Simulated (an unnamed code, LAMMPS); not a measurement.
## Liquid pyrrole at 300 K (150 atoms): a reference run and its variants

Density of this cell: 0.970 g/cm³. The cell holds 150 atoms: 60 C, 15 N and 75 H. Cell: a = 11.988 Å, b = 11.988 Å, c = 11.988 Å, α = 90.0°, β = 90.0°, γ = 90.0°. 15 pyrrole placed at random, at 0.97 g/cm³; overlaps pushed apart, then 10 ps at 450 K with MMFF94 bonds, angles, torsions, charges and radii (Halgren, J. Comput. Chem. 17, 490 (1996)) in harmonic and 12-6 forms. Snapshot after 20 ps at 300 K and fixed volume.

Geometry: as built.

Reference run: Kohn-Sham DFT, PBE+D3(BJ), PAW (set soft_2), plane waves (unnamed code), cutoff 420 eV, Γ point, gaussian smearing of 0.05 eV.

```
r.m.s. force component                           : 0.9414 eV/Å
pressure                                         : 1.581 GPa
gap (highest filled to lowest empty level) : 3.685 eV
SCF cycles                                       : 10
time                                             : 22 s on 8 threads of Arm Neoverse N1, shared host
```

**Question.** The same geometry is run again with each of these changes. How far do the results move, and how long does each run take?
- functional revPBE+D3(BJ)
- k-mesh 2×2×2
- functional PBEsol+D3(BJ)
- support functions high
- JTH PAW set (1320 eV)
- support functions medium

Each row is set against the plane-wave reference (Kohn-Sham DFT, PBE+D3(BJ), PAW (set soft_2), plane waves; r.m.s. force component 0.941 eV/Å). Energies are set beside the reference only for runs with its functional, potentials and electron count. Times are for 8 threads of Arm Neoverse N1, shared host. The reference's time includes ELF and grids, which some other runs skip.

| run | Δ force, r.m.s. (meV/Å) | share of r.m.s. force (%) | Δ energy (meV/atom) | Δ pressure (GPa) | Δ gap (eV) | cycles | time | host memory (GiB) |
| --- | --- | --- | --- | --- | --- | --- | --- | --- |
| reference | - | - | - | - | - | 10 | 22 s | 2.0 |
| functional revPBE+D3(BJ) | 120 | 12.8 | - | 0.552 | 0.0623 | 10 | 21 s | 2.0 |
| k-mesh 2×2×2 | 1.31 | 0.139 | -0.0562 | 4.0e-4 | -5.0e-4 | 10 | 3.2 min | 12 |
| functional PBEsol+D3(BJ) | 165 | 17.5 | - | -0.438 | -0.0065 | 10 | 21 s | 2.0 |
| support functions high | 5.54 | 0.589 | -3.72 | -0.0231 | -3.0e-4 | 18 | 4.4 min | 5.2 |
| JTH PAW set (1320 eV) | 12.1 | 1.28 | - | -0.106 | 0.0029 | 12 | 3.3 min | 13 |
| support functions medium | 5.50 | 0.584 | -3.70 | -0.0208 | -2.0e-4 | 14 | 1.8 min | 2.6 |

Among the changes of functional, dispersion, potentials or spin set against this reference, functional PBEsol+D3(BJ) moves the forces most, by 165 meV/Å r.m.s. (18 %). Among numerical settings the force difference runs from 1.3 meV/Å (k-mesh 2×2×2) to 5.5 meV/Å (support functions high). At 150 atoms the fastest of the runs at a preset level, support functions medium, takes roughly 4.8 times the time of plane waves (whose run also made extra analyses, so the like-for-like ratio is larger), in 14 SCF cycles against 10. Differences between support functions and plane waves include what basis error the plane-wave run still has. 

[Logs are printed without paths, hosts, clocks, repeated set-up lines and the standing remarks that a program may print on its own settings, such as how far it seeks lower states.]

[Hosts, paths, dates, database ids (printed as entryN), source tags and the programs' standing remarks are cut or masked in the printed files.]

[The MMFF94 radii named for the starting cell were scaled by 0.96; in molecules described by MMFF94, hydrogen bound to N, O or S took a small fixed 12-6 site in their place.]
